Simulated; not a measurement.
# Bands by layer and vacuum level of monolayer T-PtSe2, part 2 of 3

Wanted: the bands by layer, the work function or ionisation potential, and valence spectra of monolayer T-PtSe2.

From the literature, measured:
- Band energy, valence band maximum of the first layer, energy below the Fermi level: 1.47 eV (scanning tunnelling spectroscopy; MBE-grown first layer on HOPG; 77 K; Relative to the Fermi level, which depends on substrate and doping; not an intrinsic band energy). “Precise Layer-Dependent Electronic Structure of MBE-Grown PtSe2”, 2021, arxiv:2105.03334.
- Work function, average local work function of 1T domains: 4.94 eV (STM I(z) spectroscopy; 1T domains in patterned 1H/1T monolayer on Pt(111); Local work function from STM I(z) spectra, averaged over 1T domains of a patterned 1H/1T film on Pt(111), not a free-standing monolayer.). “Intrinsically patterned two-dimensional materials for selective adsorption of molecules and nanoclusters”, 2020, arxiv:2004.02433.
- Band energy, conduction band minimum above the Fermi level, 1 ML: 0.24 eV (scanning tunnelling spectroscopy; MBE-grown monolayer islands on bilayer graphene; relative to Fermi level, set by substrate work function and charge transfer from graphene; average over islands). “Atomic-layer controlled THz Spintronic emission from Epitaxially grown Two dimensional PtSe2/ferromagnet heterostructures”, 2023, arxiv:2305.06895.

DFT, PBE, plane-wave PAW, default files, scalar-relativistic (the session's first sound run).

So far, gap on the k-mesh (eV): step 3 (relaxing the atoms) 1.66.

## Step 4: Bands by layer (continued)

From the valence-band maximum. Planar mean, electrostatic potential against z:

z (Å), planar mean, electrostatic potential (eV) and a bar from the least value:
```
      0.0        5.7 ##############################
      0.5        5.7 ##############################
      1.0        5.7 ##############################
      1.5        5.7 ##############################
      2.0        5.7 ##############################
      2.5        5.7 ##############################
      3.0        5.7 ##############################
      3.5        5.7 ##############################
      4.0        5.7 ##############################
      4.5        5.7 ##############################
      5.0        5.7 ##############################
      5.5        5.5 ##############################
      6.0        5.1 #############################
      6.5        2.9 #########################
      7.0       -1.5 #################
      7.5       -3.0 ###############
      8.0       -6.4 #########
      8.5      -11.2 
      9.0      -11.4 
      9.5       -6.7 ########
     10.0       -3.1 ###############
     10.5       -1.6 #################
     11.0        2.6 #########################
     11.5        5.0 #############################
     12.0        5.5 ##############################
     12.5        5.7 ##############################
     13.0        5.7 ##############################
     13.5        5.7 ##############################
     14.0        5.7 ##############################
     14.5        5.7 ##############################
     15.0        5.7 ##############################
     15.5        5.7 ##############################
     16.0        5.7 ##############################
     16.5        5.7 ##############################
     17.0        5.7 ##############################
```

Shapes are the site's partial DOS without matrix elements, which overweights lines from ligand s bands. Intensity against emission energy less the core level's binding energy, zero at the valence-band maximum; read off at these points; values in % of the unpolarised maximum:

| emission energy less the core level's binding energy (eV) | Se K-beta valence | Se K-beta valence, E along x | Se K-beta valence, E along y | Se K-beta valence, E along z | Se L3-N1 | Pt L-beta5 |
| --- | --- | --- | --- | --- | --- | --- |
| -15.0 | 2.65 | 2.48 | 2.48 | 2.98 | 8.26 | 8.08 |
| -14.0 | 3.66 | 3.32 | 3.32 | 4.35 | 27.5 | 10.1 |
| -13.0 | 4.72 | 4.30 | 4.30 | 5.56 | 76.6 | 12.3 |
| -12.0 | 5.09 | 4.84 | 4.84 | 5.58 | 79.7 | 14.5 |
| -11.0 | 5.55 | 5.56 | 5.56 | 5.52 | 18.7 | 16.7 |
| -10.0 | 6.95 | 7.19 | 7.19 | 6.49 | 6.40 | 20.0 |
| -9.0 | 9.71 | 10.2 | 10.2 | 8.62 | 3.32 | 25.5 |
| -8.0 | 15.1 | 16.3 | 16.3 | 12.7 | 2.18 | 34.2 |
| -7.0 | 26.9 | 29.8 | 29.8 | 21.3 | 1.89 | 47.6 |
| -6.0 | 52.0 | 58.0 | 58.0 | 40.1 | 2.94 | 65.6 |
| -5.0 | 82.0 | 88.2 | 88.2 | 69.7 | 5.55 | 84.4 |
| -4.4 | 90.0 | 93.5 | 93.5 | 83.1 | 6.27 | 93.1 |
| -4.0 | 90.5 | 91.9 | 91.9 | 87.6 | 6.16 | 97.1 |
| -3.0 | 84.9 | 84.5 | 84.5 | 85.8 | 4.81 | 99.6 |
| -2.0 | 90.1 | 85.6 | 85.6 | 99.1 | 4.17 | 91.7 |
| -1.0 | 100.0 | 87.7 | 87.7 | 124 | 2.34 | 76.0 |
| -0.9 | 99.8 | 87.2 | 87.2 | 125 | 2.16 | 74.2 |
| 0.0 | 80.9 | 69.8 | 69.8 | 103 | 1.01 | 57.9 |
| 1.0 | 42.8 | 37.5 | 37.5 | 53.3 | 0.517 | 41.9 |

Shapes are the site's partial DOS without matrix elements, which overweights lines from ligand s bands. Emission peaks, by row:

| line | energy (eV) | height (%) |
| --- | --- | --- |
| Se K-beta valence | -4.144 | 90.69 |
| Se K-beta valence | -0.9942 | 100 |
| Se K-beta valence, E along x | -4.394 | 93.53 |
| Se K-beta valence, E along x | -1.244 | 88.27 |
| Se K-beta valence, E along y | -4.394 | 93.53 |
| Se K-beta valence, E along y | -1.244 | 88.27 |
| Se K-beta valence, E along z | -3.744 | 88.43 |
| Se K-beta valence, E along z | -0.8442 | 125.3 |
| Se L3-N1 | -12.44 | 100 |
| Pt L-beta5 | -3.244 | 100 |

The broadened DOS, unweighted empty DOS by E, zero at the valence-band maximum; read off at these points:

| E (eV) | broadened DOS, unweighted empty DOS (states/eV/cell) |
| --- | --- |
| 0.500 | 1.1e-4 |
| 0.750 | 0.00488 |
| 1.000 | 0.0832 |
| 1.250 | 0.583 |
| 1.500 | 1.78 |
| 1.750 | 2.66 |
| 2.000 | 2.92 |
| 2.250 | 3.26 |
| 2.500 | 2.70 |
| 2.750 | 1.42 |
| 3.000 | 0.475 |
| 3.250 | 0.0919 |
| 3.500 | 0.00914 |
| 3.750 | 4.7e-4 |
| 4.000 | 0.00426 |
| 4.250 | 0.0526 |
| 4.500 | 0.294 |
| 4.750 | 0.771 |
| 5.000 | 1.15 |
| 5.250 | 1.39 |
| 5.500 | 1.89 |
| 5.750 | 2.31 |
| 6.000 | 2.58 |
| 6.250 | 2.82 |
| 6.331 | 2.86 |
| 6.500 | 2.81 |

Recipe: projected DOS times atomic cross section and asymmetry factor (unpolarised light, 54.7° from the beam), occupied states only, Fermi edge at 300 K, a Lorentzian width of 0.2 eV growing by 0 eV per eV of binding energy, and a resolution of 0.35 eV. Each atom is damped by exp[−depth/(λ cos θ)], θ = 0° from the normal, λ from the universal curve. Curves are cut 10 eV under the photon energy, above any shell that the free atom's threshold puts out of reach, or at the lower edge of the window: 15.8 eV at 40.8 eV, 15.8 eV at 100 eV, 15.8 eV at 1486.7 eV and 15.8 eV at 5414.7 eV. A star in tables and legends marks shells that hold the states left over by the projection (0.9 % of the filled ones), a stand-in for orbitals that the files don't project on. Matrix elements of the solid and inelastic losses aren't modelled, nor non-dipole terms, which matter above 3 keV.

How the area divides among the shells (%):

| shell | 40.8 eV | 100 eV | 1486.7 eV | 5414.7 eV |
| --- | --- | --- | --- | --- |
| Se 4s | 1.0 | 13.9 | 13.9 | 20.5 |
| Se 4p | 4.5 | 13.0 | 20.0 | 14.0 |
| Pt 6s | 0.0 | 0.4 | 0.7 | 1.5 |
| Pt 5d | 94.4 | 72.8 | 65.3 | 63.8 |

Cross sections used, in Mb an electron:

| shell | 40.8 eV | 100 eV | 1486.7 eV | 5414.7 eV |
| --- | --- | --- | --- | --- |
| Se 4s | 0.075 | 0.065 | 0.0011 | 8.1e-5 |
| Se 4p | 0.14 | 0.027 | 6.9e-4 | 2.4e-5 |
| Pt 6s | 0.012 | 0.0087 | 2.6e-4 | 2.9e-5 |
| Pt 5d | 3.1 | 0.15 | 0.0022 | 1.1e-4 |

Regions along c: top from 10.5 to 14.0 Å, middle from 7.2 to 10.3 Å.

States with weight above 0.08 nearest the zero at K of the zone, within the window kept, -6.1 to 5.2 eV (levels that the program groups as degenerate share a row):

| E (eV) | weight, total | weight, top | weight, middle |
| --- | --- | --- | --- |
| -5.25 | 1.00 | 0.05 | 0.81 |
| -4.86 | 2.00 | 0.07 | 1.72 |
| -3.43 | 2.00 | 0.21 | 1.49 |
| -2.51 | 1.00 | 0.01 | 0.98 |
| -2.24 | 1.00 | 0.10 | 0.64 |
| -0.96 | 2.00 | 0.18 | 1.56 |
| 1.81 | 2.00 | 0.26 | 1.33 |

States with weight above 0.08 nearest the zero at Γ of the zone, within the window kept, -6.1 to 5.2 eV (levels that the program groups as degenerate share a row):

| E (eV) | weight, total | weight, top | weight, middle |
| --- | --- | --- | --- |
| -5.08 | 1.00 | 0.14 | 0.64 |
| -5.08 | 2.00 | 0.03 | 1.89 |
| -2.84 | 2.00 | 0.01 | 1.97 |
| -1.24 | 1.00 | 0.11 | 0.74 |
| -0.61 | 1.00 | 0.24 | 0.47 |
| 0.00 | 2.00 | 0.16 | 1.39 |
| 2.98 | 2.00 | 0.19 | 1.36 |
| 4.52 | 1.00 | 0.31 | 0.26 |

States with weight above 0.08 nearest the zero at M of the zone, within the window kept, -6.1 to 5.2 eV (levels that the program groups as degenerate share a row):

| E (eV) | weight, total | weight, top | weight, middle |
| --- | --- | --- | --- |
| -4.63 | 1.00 | 0.02 | 0.92 |
| -3.93 | 1.00 | 0.09 | 0.77 |
| -3.76 | 1.00 | 0.12 | 0.65 |
| -2.29 | 1.00 | 0.00 | 1.00 |
| -2.29 | 1.00 | 0.04 | 0.89 |
| -1.94 | 1.00 | 0.04 | 0.89 |
| -1.81 | 1.00 | 0.06 | 0.76 |
| -1.41 | 1.00 | 0.21 | 0.48 |
| 2.42 | 1.00 | 0.13 | 0.71 |
| 2.73 | 1.00 | 0.10 | 0.67 |

The largest force component on a free atom is 0.103 eV/Å. The relaxation held a dispersion term that this run leaves out, so the two needn't agree; the term doesn't enter the levels.

## Step 5: With spin–orbit coupling

This step: DFT, PBE, plane-wave PAW, default files, with spin-orbit coupling.

Spin–orbit coupling splits and shifts levels of heavy atoms, so the bands are solved again with spinors.

Input file input.yaml:

```yaml
crystal:
  lattice:
    - [3.7240000002, 0.0, 0.0]
    - [-1.8620000001, 3.2250786038, 0.0]
    - [0.0, 0.0, 17.531]
  atoms:
    - { symbol: Se, position: [0.3333333333, 0.6666666667, 0.5748669737] }
    - { symbol: Pt, position: [0.0, 0.0, 0.5] }
    - { symbol: Se, position: [0.6666666667, 0.3333333333, 0.4251330263] }
kpoints:
  mp_grid: { grid: [12, 12, 1] }
  band_path:
    path:
      - [0.3333333333333, 0.3333333333333, 0.0]
      - [0.0, 0.0, 0.0]
      - [0.5, 0.0, 0.0]
      - [0.3333333333333, 0.3333333333333, 0.0]
    npoints: 20
scf:
  occupations: { method: fermi_dirac, width: 0.02 }
  n_extra_bands: 16
hamiltonian:
  xc: pbe
  pseudopotentials: { kind: paw_fr }
output:
  forces: true
  write_potential: true
  volumetric_format: []
  fatbands: true
magnetization:
  noncollinear: true
  spin_orbit: true
```

Run with:

```sh
$ dft run input.yaml --threads 2 --pin off --max-ram 4096MiB --backend cpu --events-out ev --progress --plain --runs-dir out
```

Elapsed: 2.5 min, on 2 threads of Arm Neoverse V1, shared host; peak memory 1.2 GiB; 5 min of CPU time.

This step gave:

```yaml
free_energy: -23497.2955 eV
fermi_energy: 0.2820 eV
gap_on_the_k_mesh: 1.224 eV
gap_on_the_path: 1.202 eV
least_direct_gap_on_the_path: 1.417 eV
valence_top_on_path: 0 eV
ionisation_potential_upper_face: 5.495 eV
upper_vacuum_level_less_the_lowest_empty_level_kohn_sham_affinity: 4.293 eV
ionisation_potential_lower_face: 5.495 eV
```

The electronic bands at the labelled points (eV, zero at the valence-band maximum; v1 is the highest filled band, c1 the lowest empty one):

| point | v4 | v3 | v2 | v1 | c1 | c2 | c3 | c4 |
| --- | --- | --- | --- | --- | --- | --- | --- | --- |
| K | -1.22 | -1.22 | -1.05 | -1.05 | 1.62 | 1.62 | 1.63 | 1.63 |
| halfway | -0.86 | -0.86 | -0.19 | -0.19 | 1.57 | 1.57 | 1.68 | 1.68 |
| Γ | -0.36 | -0.36 | 0.00 | 0.00 | 2.75 | 2.75 | 2.81 | 2.81 |
| halfway | -0.57 | -0.57 | -0.28 | -0.28 | 1.22 | 1.22 | 2.37 | 2.37 |
| M | -1.86 | -1.86 | -1.53 | -1.53 | 2.23 | 2.23 | 2.53 | 2.53 |
| halfway | -1.42 | -1.42 | -1.09 | -1.09 | 1.75 | 1.75 | 2.08 | 2.08 |
| K | -1.22 | -1.22 | -1.05 | -1.05 | 1.62 | 1.62 | 1.63 | 1.63 |

Side by side:

| quantity | this run | base run | difference |
| --- | --- | --- | --- |
| ionisation potential, upper face (eV) | 5.495 | 5.6929 | -0.198 |
| upper vacuum level less the lowest empty level (Kohn–Sham affinity) (eV) | 4.293 | 4.3089 | -0.0159 |
| gap on the path (eV) | 1.2025 | 1.384 | -0.181 |
| gap on the k-mesh (eV) | 1.2244 | 1.4022 | -0.178 |

One result that differs is the gap on the path, 1.20 eV against 1.38 eV.

## Step 6: With LDA

This step: DFT, LDA, plane-wave PAW, default files, scalar-relativistic.

The run is repeated with LDA on the same cell, to see how much the levels hang on the functional.

Input file input.yaml:

```yaml
crystal:
  lattice:
    - [3.7240000002, 0.0, 0.0]
    - [-1.8620000001, 3.2250786038, 0.0]
    - [0.0, 0.0, 17.531]
  atoms:
    - { symbol: Se, position: [0.3333333333, 0.6666666667, 0.5748669737] }
    - { symbol: Pt, position: [0.0, 0.0, 0.5] }
    - { symbol: Se, position: [0.6666666667, 0.3333333333, 0.4251330263] }
kpoints:
  mp_grid: { grid: [12, 12, 1] }
scf:
  occupations: { method: fermi_dirac, width: 0.02 }
  n_extra_bands: 8
hamiltonian:
  xc: lda
  pseudopotentials: { kind: paw }
output:
  forces: true
  write_potential: true
  volumetric_format: []
  eigenstates:
    kpoints:
      - [0.33333333, 0.33333333, 0.0]
      - [0.31666667, 0.31666667, 0.0]
      - [0.3, 0.3, 0.0]
      - [0.28333333, 0.28333333, 0.0]
      - [0.26666667, 0.26666667, 0.0]
      - [0.25, 0.25, 0.0]
      # [... 40 more points ...]
      - [0.36666667, 0.26666667, 0.0]
      - [0.35, 0.3, 0.0]
    e_range: [-8.0, 6.0]
    unfold:
      supercell_matrix: [[1, 0, 0], [0, 1, 0], [0, 0, 1]]
      layers:
        axis: 3
        edges: [0.199646, 0.399293, 0.413553, 0.586447, 0.600707, 0.800354]
```

The job ended after 8.9 s (2 threads; peak memory 0.47 GiB; 18 s of CPU time).

This step gave:

- free energy: -23012.4530 eV
- Fermi energy: -0.1103 eV
- gap on the k-mesh: 1.329 eV
- ionisation potential, upper face: 5.926 eV
- upper vacuum level less the lowest empty level (Kohn–Sham affinity): 4.618 eV
- ionisation potential, lower face: 5.926 eV
- gap on the path: 1.308 eV

A(k,E), total over k along the path and E. Zero: valence-band maximum.

Ten even steps from '_' (0.0 eV⁻¹) to '@' (5.0 eV⁻¹), each cell a mean:
```
__________________::::__..__::::____::--::________--..______
____________________..--::::..__________..::::::::__________
____________________________________________________________
____________________________________________________________
__________________::==**++**----::------::------::__________
__::------::__..--::--______::..________::----::--**++::::__
++==------==**==::..__________..::..::--..__________..--==++
__________________________________::..______________________
____________________________________________________________
________::----==%%%%**######**%%@@++::______________________
..----::__..++**....----------::..==**++--..__________::::..
====------++::________------..________--==++--::==++++++====
____..----______..--::______::::..______----++**--__________
****++--::----::::______________..::--::--++%%##%%**++******
__________________++++##**##++==--::::------____..--..______
****++====--++++++::__________..--..____..::::....::++******
____..::----::____________________::----::..==++++==--::____
::==++++========--..__________..--++******++------::::::--::
**--::--==**==++**##%%@@@@@@%%##**==--::____________....--**
__..::..________________________________--::______..::::::__
____________________________________________::::::::________
____________________________________________________________
```
Columns: k along the path (Å⁻¹) from 0 to 2.66; rows upwards: E (eV) from -7.03 to 5.26.

Peaks of A(k,E) at the labelled points: for each region the eleven nearest the zero at most, each over 6 % of that point's highest, and the highest may be left out; weight and spread sum the levels within three half widths or 0.3 eV, so near peaks share levels. Peaks of the spectral function, the first 40 of 70 rows:

| point | weight on | E (eV) | A (1/eV) | weight near the peak | rms spread of levels (eV) |
| --- | --- | --- | --- | --- | --- |
| K | total | -5.29 | 6.52 | 1 | 0 |
| K | total | -4.89 | 12.37 | 2 | 0 |
| K | total | -3.45 | 12.52 | 2 | 0 |
| K | total | -2.49 | 6.62 | 2 | 0.117 |
| K | total | -2.27 | 6.545 | 2 | 0.117 |
| K | total | -0.95 | 12.74 | 2 | 0 |
| K | total | 1.75 | 12.66 | 2 | 0 |
| K | top | -5.29 | 0.318 | 0.049 | 0 |
| K | top | -4.89 | 0.473 | 0.076 | 0 |
| K | top | -3.45 | 1.276 | 0.204 | 0 |
| K | top | -2.27 | 0.663 | 0.112 | 0.051 |
| K | top | -0.95 | 1.137 | 0.178 | 0 |
| K | top | 1.75 | 1.648 | 0.26 | 0 |
| K | middle | -5.29 | 5.305 | 0.812 | 0 |
| K | middle | -4.89 | 10.61 | 1.716 | 0 |
| K | middle | -3.45 | 9.324 | 1.488 | 0 |
| K | middle | -2.49 | 6.353 | 1.612 | 0.115 |
| K | middle | -2.27 | 4.268 | 1.612 | 0.115 |
| K | middle | -0.95 | 9.938 | 1.561 | 0 |
| K | middle | 1.75 | 8.402 | 1.327 | 0 |
| Γ | total | -5.09 | 18.94 | 3 | 0.005 |
| Γ | total | -2.83 | 12.75 | 2 | 0 |
| Γ | total | -1.25 | 6.216 | 1 | 0 |
| Γ | total | -0.63 | 6.287 | 1 | 0 |
| Γ | total | -0.01 | 12.6 | 2 | 0 |
| Γ | total | 2.95 | 12.41 | 2 | 0 |
| Γ | total | 4.47 | 6.292 | 1 | 0 |
| Γ | top | -5.09 | 1.065 | 0.169 | 0.004 |
| Γ | top | -1.25 | 0.671 | 0.107 | 0 |
| Γ | top | -0.63 | 1.496 | 0.241 | 0 |
| Γ | top | -0.01 | 1.034 | 0.163 | 0 |
| Γ | top | 2.95 | 1.164 | 0.187 | 0 |
| Γ | top | 4.47 | 1.839 | 0.294 | 0 |
| Γ | middle | -5.09 | 15.94 | 2.525 | 0.004 |
| Γ | middle | -2.83 | 12.58 | 1.974 | 0 |
| Γ | middle | -1.25 | 4.589 | 0.74 | 0 |
| Γ | middle | -0.63 | 3.015 | 0.474 | 0 |
| Γ | middle | -0.01 | 8.757 | 1.391 | 0 |
| Γ | middle | 2.95 | 8.468 | 1.366 | 0 |
| Γ | middle | 4.47 | 2.035 | 0.322 | 0 |

From the valence-band maximum. The planar mean, electrostatic potential by z:

| z (Å) | planar mean, electrostatic potential (eV) |
| --- | --- |
| 0 | 5.93 |
| 1 | 5.93 |
| 2 | 5.93 |
| 3 | 5.93 |
| 4 | 5.92 |
| 5 | 5.89 |
| 6 | 5.31 |
| 7 | -1.34 |
| 8 | -6.19 |
| 9 | -11.2 |
| 10 | -2.98 |
| 11 | 2.86 |
| 12 | 5.77 |
| 13 | 5.92 |
| 14 | 5.93 |
| 15 | 5.93 |
| 16 | 5.93 |
| 17 | 5.93 |

Levels are drawn here with a half width of 0.05 eV, so heights of A(k,E) don't compare between steps with other widths.

The two runs compared:

| quantity | this run | base run | difference |
| --- | --- | --- | --- |
| ionisation potential, upper face (eV) | 5.9263 | 5.6929 | 0.233 |
| upper vacuum level less the lowest empty level (Kohn–Sham affinity) (eV) | 4.6183 | 4.3089 | 0.309 |
| gap on the path (eV) | 1.308 | 1.384 | -0.0760 |
| gap on the k-mesh (eV) | 1.3294 | 1.4022 | -0.0728 |

The two runs differ clearly in the upper vacuum level less the lowest empty level (Kohn–Sham affinity): 4.62 eV against 4.31 eV.

(Part 2 of 3 ends here.)

[Logs are printed without paths, hosts, clocks, repeated set-up lines and the standing remarks that a program may print on its own settings, such as how far it seeks lower states.]

[Hosts, paths, dates, database ids (printed as entryN), source tags and the programs' standing remarks are cut or masked in the printed files.]

[Maps of the electrostatic potential energy from the program leave out the sawtooth potential of an applied field or a dipole correction, so their vacuum need not be flat; work functions include it.]
